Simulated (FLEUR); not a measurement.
# Ni3Pt: which magnetic order is lowest

Wanted: the moments of Ni3Pt and the energy of each order that was tried.

Main program and level: FLEUR MaX-R8.1; PBE; all-electron FLAPW, Dirac cores, scalar-relativistic bands.

## (1) Starting point

The structure is cubic, space group Pm-3m (No. 221). Conventional cell: a = 3.625 Å, b = 3.625 Å, c = 3.625 Å, α = 90.00°, β = 90.00°, γ = 90.00°. Ni has 8 Ni at 2.56 Å and 4 Pt at 2.56 Å nearest. Pt has 12 Ni at 2.56 Å nearest. Farther neighbours are not listed.

Coordinates:

```
Ni Pt
1.0
     3.62457    0.00000    0.00000
     0.00000    3.62457    0.00000
     0.00000    0.00000    3.62457
Ni Pt
3 1
Cartesian
  1.8123 0.0000 1.8123
  0.0000 1.8123 1.8123
  1.8123 1.8123 0.0000
  0.0000 0.0000 0.0000
```

The cell comes from a database of computed structures and need not be the stable phase.

## (2) Run 1 (ferro +++)

The parallel start is the test of whether parallel moments hold.

inpgen writes inp.xml from crystal.txt; cutoffs, mixing, functional, smearing and local orbitals are then set in the file. The k list default-1 (kpts.xml, not shown) is a Γ-centred 8×8×8 mesh; where the ranks do not divide the number of points, some are split in two of half the weight.

Input file inp.xml:

```
<?xml version="1.0" encoding="UTF-8" standalone="no"?>
<fleurInput fleurInputVersion="0.39">
   <comment>
      Ni3Pt
   </comment>
   <calculationSetup>
      <cutoffs Kmax="3.6" Gmax="10.8" GmaxXC="10.8" numbands="0"/>
      <scfLoop itmax="90" minDistance="0.00002" maxIterBroyd="15" imix="Anderson" alpha="0.05" precondParam="0.0" spinf="2.0" sdNocoIR="T"/>
      <coreElectrons ctail="T" frcor="F" kcrel="0" coretail_lmax="0"/>
      <xcFunctional name="pbe" relativisticCorrections="F"/>
      <magnetism jspins="2"/>
      <soc l_soc="F" theta="0.0" phi="0.0" spav="F"/>
      <expertModes spex="0" secvar="F"/>
      <geometryOptimization l_f="F" forcealpha="1.0" forcemix="BFGS" epsdisp="0.00001" epsforce="0.00001"/>
      <ldaU l_linMix="F" mixParam="0.05" spinf="1.0"/>
   </calculationSetup>
   <cell>
      <bzIntegration valenceElectrons="70.0" mode="hist" fermiSmearingEnergy="0.00183747">
         <kPointListSelection listName="default-1"/>
         <xi:include xmlns:xi="http://www.w3.org/2001/XInclude" href="kpts.xml"> </xi:include>
      </bzIntegration>
      <xi:include xmlns:xi="http://www.w3.org/2001/XInclude" href="sym.xml"> </xi:include>
      <bulkLattice scale="1.0">
         <bravaisMatrix>
            <row-1>    6.8494385534205611     0.0000000000000000     0.0000000000000000</row-1>
            <row-2>    0.0000000000000000     6.8494385534205611     0.0000000000000000</row-2>
            <row-3>    0.0000000000000000     0.0000000000000000     6.8494385534205611</row-3>
         </bravaisMatrix>
      </bulkLattice>
   </cell>
   <atomSpecies>
      <species name="Nickel (Ni1.000" element="Ni" atomicNumber="28">
         <mtSphere radius="2.36" gridPoints="781" logIncrement="0.016"/>
         <atomicCutoffs lmax="8" lnonsphr="6"/>
         <electronConfig flipSpins="F">
            <coreConfig>(1s1/2) (2s1/2) (2p1/2) (2p3/2)</coreConfig>
            <valenceConfig>(3s1/2) (3p1/2) (3p3/2) (4s1/2) (3d3/2) (3d5/2)</valenceConfig>
            <stateOccupation state="(3d3/2)" spinUp="1.6" spinDown="1.6"/>
            <stateOccupation state="(3d5/2)" spinUp="2.9" spinDown="1.9"/>
         </electronConfig>
         <energyParameters s="4" p="4" d="3" f="4"/>
         <lo type="SCLO" l="0" n="3" eDeriv="0"/>
         <lo type="SCLO" l="1" n="3" eDeriv="0"/>
      </species>
      <species name="Platinum (Pt)" element="Pt" atomicNumber="78">
         <mtSphere radius="2.36" gridPoints="781" logIncrement="0.017"/>
         <atomicCutoffs lmax="8" lnonsphr="6"/>
         <electronConfig flipSpins="F">
            <coreConfig>(1s1/2) (2s1/2) (2p1/2) (2p3/2) (3s1/2) (3p1/2) (3p3/2) (4s1/2) (3d3/2) (3d5/2) (4p1/2) (4p3/2) (5s1/2) (4d3/2) (4d5/2) (4f5/2) (4f7/2)</coreConfig>
            <valenceConfig>(5p1/2) (5p3/2) (6s1/2) (5d3/2) (5d5/2)</valenceConfig>
            <stateOccupation state="(6s1/2)" spinUp="0.500000" spinDown="0.500000"/>
            <stateOccupation state="(5d3/2)" spinUp="1.800000" spinDown="1.800000"/>
            <stateOccupation state="(5d5/2)" spinUp="2.700000" spinDown="2.700000"/>
         </electronConfig>
         <energyParameters s="6" p="6" d="5" f="5"/>
         <lo type="SCLO" l="1" n="5" eDeriv="0"/>
      </species>
   </atomSpecies>
   <atomGroups>
      <atomGroup species="Nickel (Ni1.000">
         <relPos label="                   1">1.000/2.000 .0000000000 1.000/2.000</relPos>
         <relPos label="                   2">.0000000000 1.000/2.000 1.000/2.000</relPos>
         <relPos label="                   3">1.000/2.000 1.000/2.000 .0000000000</relPos>
         <force calculate="T" relaxXYZ="TTT"/>
      </atomGroup>
      <atomGroup species="Platinum (Pt)">
         <relPos label="                   4">.0000000000 .0000000000 .0000000000</relPos>
         <force calculate="T" relaxXYZ="TTT"/>
      </atomGroup>
   </atomGroups>
   <output dos="F" band="F" slice="F">
      <bandDOS minEnergy="-.5*Htr" maxEnergy="0.5*Htr" sigma="0.015" storeEVData="T"/>
      <plotting iplot="0" polar="F">
         <plot TwoD="T" vec1="  1.0  0.0  0.0" vec2="  0.0  1.0  0.0" vec3="  0.0  0.0  1.0" zero="  0.0  0.0  0.0" file="plot"/>
      </plotting>
      <moessbauerParams electricFieldGradient="F" isomerShift="F" coreHyperfine="F" valenceHyperfine="F"/>
   </output>
</fleurInput>
```

Input file crystal.txt:

```
Ni3Pt
&input film=F cartesian=F /
3.62456679000  0.00000000000  0.00000000000
0.00000000000  3.62456679000  0.00000000000
0.00000000000  0.00000000000  3.62456679000
1.8897261246
1.0 1.0 1.0

4
28 0.50000000000  0.00000000000  0.50000000000 : 1.000
28 0.00000000000  0.50000000000  0.50000000000 : 1.000
28 0.50000000000  0.50000000000  0.00000000000 : 1.000
78 0.00000000000  0.00000000000  0.00000000000

&kpt div1=8 div2=8 div3=8 gamma=T /
```

The run is started by

```bash
$ OMP_NUM_THREADS=1 inpgen -f crystal.txt > inpgen.log  # inp.xml is then edited as shown
$ OMP_NUM_THREADS=1 mpirun -n 4 fleur_MPI > fleur.log
```

What it wrote:

```text
Welcome to FLEUR        (www.flapw.de)
      MaX-Release 8.1          (www.max-centre.eu)

 ========== k-point set info ==========
 Selected k-point list: default-1
 k-point list type: mesh
 0 x 0 x 0
 Number of k points: 36

 ------------Calculation Setup---------------------------
 Number of MPI-tasks      :            4
 Number of PE/node        :            4
 Number of OMP-threads    :            1
 k-points in parallel     :            4
 pe's per k-point         :            1
 No of k-point loops      :            9
 Eigenvalue solver        :       lapack
 Number of basis functions:          304
 Approximate size of matrices (H+S) per k-point:         0.001 GB
 --------------------------------------------------------
 Iteration:     1   Distance:      41.43579295 me/bohr^3
 Iteration:     2   Distance:      20.00788582 me/bohr^3
 Iteration:     3   Distance:      11.31952341 me/bohr^3
 Iteration:     4   Distance:       9.34457749 me/bohr^3
 Iteration:     5   Distance:       5.28008946 me/bohr^3
 Iteration:     6   Distance:       2.40001080 me/bohr^3
 Iteration:     7   Distance:       1.55610449 me/bohr^3
 Iteration:     8   Distance:       1.58413768 me/bohr^3
 Iteration:     9   Distance:       0.47708449 me/bohr^3
 Iteration:    10   Distance:       0.44965765 me/bohr^3
 Iteration:    11   Distance:       0.24194233 me/bohr^3
 Iteration:    12   Distance:       0.13278131 me/bohr^3
 Iteration:    13   Distance:       0.09345765 me/bohr^3
 Iteration:    14   Distance:       0.04276991 me/bohr^3
 Iteration:    15   Distance:       0.04469688 me/bohr^3
 Iteration:    16   Distance:       0.04215544 me/bohr^3
 Iteration:    17   Distance:       0.03023373 me/bohr^3
 Iteration:    18   Distance:       0.01107544 me/bohr^3
 Iteration:    19   Distance:       0.00337686 me/bohr^3
 Iteration:    20   Distance:       0.00306038 me/bohr^3
 Iteration:    21   Distance:       0.00197910 me/bohr^3
 Iteration:    22   Distance:       0.00070694 me/bohr^3
 Iteration:    23   Distance:       0.00020512 me/bohr^3
 Iteration:    24   Distance:       0.00015196 me/bohr^3
 Iteration:    25   Distance:       0.00003807 me/bohr^3
 Iteration:    26   Distance:       0.00001049 me/bohr^3

 ********************************************************************
 Run finished successfully
 Stop message:
   all done
 ********************************************************************

--- out.xml (last complete iteration) ---
<iteration numberForCurrentRun="   26" overallNumber="   26">
         [... left out ...]
         <bandgap value="0.0027036969" units="eV"/>
         <sumValenceSingleParticleEnergies value="-53.3901538871" units="Htr"/>
         <FermiEnergy value="0.3856406652" units="Htr"/>
         <valenceDensity>
            <mtCharges spin="1">
               <mtCharge atomType="1" total="8.9947473" s="1.2289259" p="3.2257629" d="4.5130304" f="0.0199785"/>
               <mtCharge atomType="2" total="7.2258749" s="0.2380396" p="3.1386442" d="3.8239970" f="0.0198581"/>
            </mtCharges>
            <mtCharges spin="2">
               <mtCharge atomType="1" total="8.3101157" s="1.2321643" p="3.2408986" d="3.8098925" f="0.0203661"/>
               <mtCharge atomType="2" total="6.8795450" s="0.2412507" p="3.1531954" d="3.4590860" f="0.0207885"/>
            </mtCharges>
            <spinDependentCharge spin="1" total="36.1571543" interstitial="1.9470374" mtSpheres="34.2101169"/>
            <spinDependentCharge spin="2" total="33.8428457" interstitial="2.0329535" mtSpheres="31.8098922"/>
            <totalCharge value="70.0000000000"/>
         </valenceDensity>
         [... left out ...]
         <allElectronCharges>
            <spinDependentCharge spin="1" total="82.1571543" interstitial="1.9480364" mtSpheres="80.2091178"/>
            <spinDependentCharge spin="2" total="79.8428457" interstitial="2.0339518" mtSpheres="77.8088939"/>
            <totalCharge value="161.9999999835"/>
         </allElectronCharges>
         <magneticMomentsInMTSpheres units="muBohr">
            <globalMagMoment atomType="1" vec="0.00000   0.00000   0.68463"/>
            <localMagMoment atomType="1" vec="0.00000   0.00000   0.68463"/>
            <globalMagMoment atomType="2" vec="0.00000   0.00000   0.34633"/>
            <localMagMoment atomType="2" vec="0.00000   0.00000   0.34633"/>
         </magneticMomentsInMTSpheres>
         <moessbauerParams unitsHFF="kG" unitsIS="e/bohr^3" unitsEFG="Htr/bohr^2">
         </moessbauerParams>
         <totalEnergy value="   -23009.2307162447" units="Htr">
            <sumOfEigenvalues value="   -13942.5531631427">
               <coreElectrons value="-13889.1630092556"/>
               <valenceElectrons value="-53.3901538871"/>
            </sumOfEigenvalues>
            <densityCoulombPotentialIntegral value="-38973.2467485437"/>
            <densityEffectivePotentialIntegral value="-39688.7782306660"/>
            <chargeDenXCDenIntegral value="-548.1551702989"/>
            <FockExchangeEnergyValence value="0.0000000000"/>
            <FockExchangeEnergyCore value="0.0000000000"/>
            <atomTypeDependentContributions atomType="1">
               <electronNucleiInteractionDifferentMTs value="5478.6210315972"/>
               <MadelungTerm value="-28.7443724657"/>
            </atomTypeDependentContributions>
            <atomTypeDependentContributions atomType="2">
               <electronNucleiInteractionDifferentMTs value="23169.5023973630"/>
               <MadelungTerm value="-43.8094377713"/>
            </atomTypeDependentContributions>
            <tkbTimesEntropy value="0.0019152534"/>
            <freeEnergy value="-23009.2326314981"/>
            <extrapolationTo0K value="-23009.2316738714"/>
         </totalEnergy>
         <densityConvergence units="me/bohr^3">
            <chargeDensity spin="1" distance="0.0000032467"/>
            <chargeDensity spin="2" distance="0.0000080926"/>
            <overallChargeDensity distance="0.0000064856"/>
            <spinDensity distance="0.0000104880"/>
         </densityConvergence>
      </iteration>
```

It took 20 s on 4 MPI ranks of Intel Xeon 6975P-C (Granite Rapids), shared host; peak memory 0.25 GiB; 81 s of CPU time.

Spin moment in the muffin-tin sphere by atom:

| atom | spin moment in the muffin-tin sphere (μB) |
| --- | --- |
| Ni1 | 0.685 |
| Ni2 | 0.685 |
| Ni3 | 0.685 |
| Pt4 | 0.346 |

Numbers from this step:

```
free energy                                                       : -626113.1164 eV
program's band gap on this mesh (in a metal only a level spacing) : 0.002704 eV
magnetization                                                     : 2.314 μB
final state                                                       : ferromagnetic
```

After 26 cycles the largest moment stands at 0.685 μB.

## (3) Start 2: antiferro q=(0,0,1/2) +-+-+-

Another pattern of signs weighs the neighbour shells otherwise.

The cell is doubled to 8 atoms to hold this order. The mesh is halved along the doubled vector, so that both cells sample the same points. The k list default-1 (kpts.xml, not shown) is a Γ-centred 8×8×4 mesh.

Edit inp.xml of step 2 so:

```diff
@@ -17,3 +17,3 @@
    <cell>
-      <bzIntegration valenceElectrons="70.0" mode="hist" fermiSmearingEnergy="0.00183747">
+      <bzIntegration valenceElectrons="140.0" mode="hist" fermiSmearingEnergy="0.00183747">
          <kPointListSelection listName="default-1"/>
@@ -26,3 +26,3 @@
             <row-2>    0.0000000000000000     6.8494385534205611     0.0000000000000000</row-2>
-            <row-3>    0.0000000000000000     0.0000000000000000     6.8494385534205611</row-3>
+            <row-3>    0.0000000000000000     0.0000000000000000    13.6988771068411221</row-3>
          </bravaisMatrix>
@@ -39,2 +39,15 @@
             <stateOccupation state="(3d5/2)" spinUp="2.9" spinDown="1.9"/>
+         </electronConfig>
+         <energyParameters s="4" p="4" d="3" f="4"/>
+         <lo type="SCLO" l="0" n="3" eDeriv="0"/>
+         <lo type="SCLO" l="1" n="3" eDeriv="0"/>
+      </species>
+      <species name="Nickel (Ni-1.000" element="Ni" atomicNumber="28">
+         <mtSphere radius="2.36" gridPoints="781" logIncrement="0.016"/>
+         <atomicCutoffs lmax="8" lnonsphr="6"/>
+         <electronConfig flipSpins="F">
+            <coreConfig>(1s1/2) (2s1/2) (2p1/2) (2p3/2)</coreConfig>
+            <valenceConfig>(3s1/2) (3p1/2) (3p3/2) (4s1/2) (3d3/2) (3d5/2)</valenceConfig>
+            <stateOccupation state="(3d3/2)" spinUp="1.6" spinDown="1.6"/>
+            <stateOccupation state="(3d5/2)" spinUp="1.9" spinDown="2.9"/>
          </electronConfig>
@@ -60,5 +73,17 @@
       <atomGroup species="Nickel (Ni1.000">
-         <relPos label="                   1">1.000/2.000 .0000000000 1.000/2.000</relPos>
-         <relPos label="                   2">.0000000000 1.000/2.000 1.000/2.000</relPos>
-         <relPos label="                   3">1.000/2.000 1.000/2.000 .0000000000</relPos>
+         <relPos label="                   1">1.000/2.000 .0000000000 1.000/4.000</relPos>
+         <relPos label="                   3">.0000000000 1.000/2.000 1.000/4.000</relPos>
+         <force calculate="T" relaxXYZ="TTT"/>
+      </atomGroup>
+      <atomGroup species="Nickel (Ni-1.000">
+         <relPos label="                   2">1.000/2.000 .0000000000 -1.000/4.000</relPos>
+         <relPos label="                   4">.0000000000 1.000/2.000 -1.000/4.000</relPos>
+         <force calculate="T" relaxXYZ="TTT"/>
+      </atomGroup>
+      <atomGroup species="Nickel (Ni1.000">
+         <relPos label="                   5">1.000/2.000 1.000/2.000 .0000000000</relPos>
+         <force calculate="T" relaxXYZ="TTT"/>
+      </atomGroup>
+      <atomGroup species="Nickel (Ni-1.000">
+         <relPos label="                   6">1.000/2.000 1.000/2.000 1.000/2.000</relPos>
          <force calculate="T" relaxXYZ="TTT"/>
@@ -66,3 +91,7 @@
       <atomGroup species="Platinum (Pt)">
-         <relPos label="                   4">.0000000000 .0000000000 .0000000000</relPos>
+         <relPos label="                   7">.0000000000 .0000000000 .0000000000</relPos>
+         <force calculate="T" relaxXYZ="TTT"/>
+      </atomGroup>
+      <atomGroup species="Platinum (Pt)">
+         <relPos label="                   8">.0000000000 .0000000000 1.000/2.000</relPos>
          <force calculate="T" relaxXYZ="TTT"/>
```

Input file crystal.txt:

```
Ni3Pt
&input film=F cartesian=F /
3.62456679000  0.00000000000  0.00000000000
0.00000000000  3.62456679000  0.00000000000
0.00000000000  0.00000000000  7.24913358000
1.8897261246
1.0 1.0 1.0

8
28 0.50000000000  0.00000000000  0.25000000000 : 1.000
28 0.50000000000  0.00000000000  0.75000000000 : -1.000
28 0.00000000000  0.50000000000  0.25000000000 : 1.000
28 0.00000000000  0.50000000000  0.75000000000 : -1.000
28 0.50000000000  0.50000000000  0.00000000000 : 1.000
28 0.50000000000  0.50000000000  0.50000000000 : -1.000
78 0.00000000000  0.00000000000  0.00000000000
78 0.00000000000  0.00000000000  0.50000000000

&kpt div1=8 div2=8 div3=4 gamma=T /
```

What it wrote:

```text
[banner, memory and clock lines left out]
Welcome to FLEUR        (www.flapw.de)
      MaX-Release 8.1          (www.max-centre.eu)

 ========== k-point set info ==========
 Selected k-point list: default-1
 k-point list type: mesh
 0 x 0 x 0
 Number of k points: 48

 [... set-up left out ...]
 Iteration:     1   Distance:      41.92196156 me/bohr^3
 Iteration:     2   Distance:      20.23744177 me/bohr^3
 Iteration:     3   Distance:      11.97315632 me/bohr^3
 Iteration:     4   Distance:       9.65464592 me/bohr^3
 Iteration:     5   Distance:       7.04578694 me/bohr^3
 Iteration:     6   Distance:       5.66447635 me/bohr^3
 Iteration:     7   Distance:       4.54047117 me/bohr^3
 Iteration:     8   Distance:       3.37925847 me/bohr^3
[... lines left out ...]
[... 52 iterations left out ...]
[... lines left out ...]
 Iteration:    67   Distance:       0.00301227 me/bohr^3
 Iteration:    68   Distance:       0.00220681 me/bohr^3
 Iteration:    69   Distance:       0.00189640 me/bohr^3
 Iteration:    70   Distance:       0.00201552 me/bohr^3
 Iteration:    71   Distance:       0.00185347 me/bohr^3
 Iteration:    72   Distance:       0.00199438 me/bohr^3

--- out.xml (last complete iteration) ---
<iteration numberForCurrentRun="   72" overallNumber="   72">
         [... left out ...]
         <bandgap value="0.0000036161" units="eV"/>
         <sumValenceSingleParticleEnergies value="-106.6309346908" units="Htr"/>
         <FermiEnergy value="0.3815700274" units="Htr"/>
         [... left out ...]
         <magneticMomentsInMTSpheres units="muBohr">
            <globalMagMoment atomType="1" vec="0.00000   0.00000   0.19659"/>
            <globalMagMoment atomType="2" vec="0.00000   0.00000  -0.19640"/>
            <globalMagMoment atomType="3" vec="0.00000   0.00000   0.00007"/>
            <globalMagMoment atomType="4" vec="0.00000   0.00000   0.00014"/>
            <globalMagMoment atomType="5" vec="0.00000   0.00000   0.00004"/>
            <globalMagMoment atomType="6" vec="0.00000   0.00000   0.00005"/>
         </magneticMomentsInMTSpheres>
         [... left out ...]
         <totalEnergy value="   -46018.4500356825" units="Htr">
            <sumOfEigenvalues value="   -27885.6350687511">
               <coreElectrons value="-27779.0041340603"/>
               <valenceElectrons value="-106.6309346908"/>
            </sumOfEigenvalues>
         [... left out ...]
            <freeEnergy value="-46018.4566549158"/>
            <extrapolationTo0K value="-46018.4533452991"/>
         </totalEnergy>
         <densityConvergence units="me/bohr^3">
            <chargeDensity spin="1" distance="0.0012330054"/>
            <chargeDensity spin="2" distance="0.0008353215"/>
            <overallChargeDensity distance="0.0006771767"/>
            <spinDensity distance="0.0019943822"/>
         </densityConvergence>
      </iteration>
```

Run time: 6 min. Hardware: 4 MPI ranks; peak memory 0.52 GiB.

The run was cut off at its time limit.

After 72 cycles the density distance stands at 0.0020 me/bohr³, above the threshold of 2e-05.

(Continued in part 2 of 3.)

[Logs and program files are shortened in this print: banners, set-up blocks, solver, clock and traceback lines can be left out without a mark of their own.]

[Logs are printed without paths, hosts, clocks, repeated set-up lines and the standing remarks that a program may print on its own settings, such as how far it seeks lower states.]

[Hosts, paths, dates, database ids (printed as entryN), source tags and the programs' standing remarks are cut or masked in the printed files.]

[Where a cell is said to come from a database of computed structures, the database is the Materials Project.]
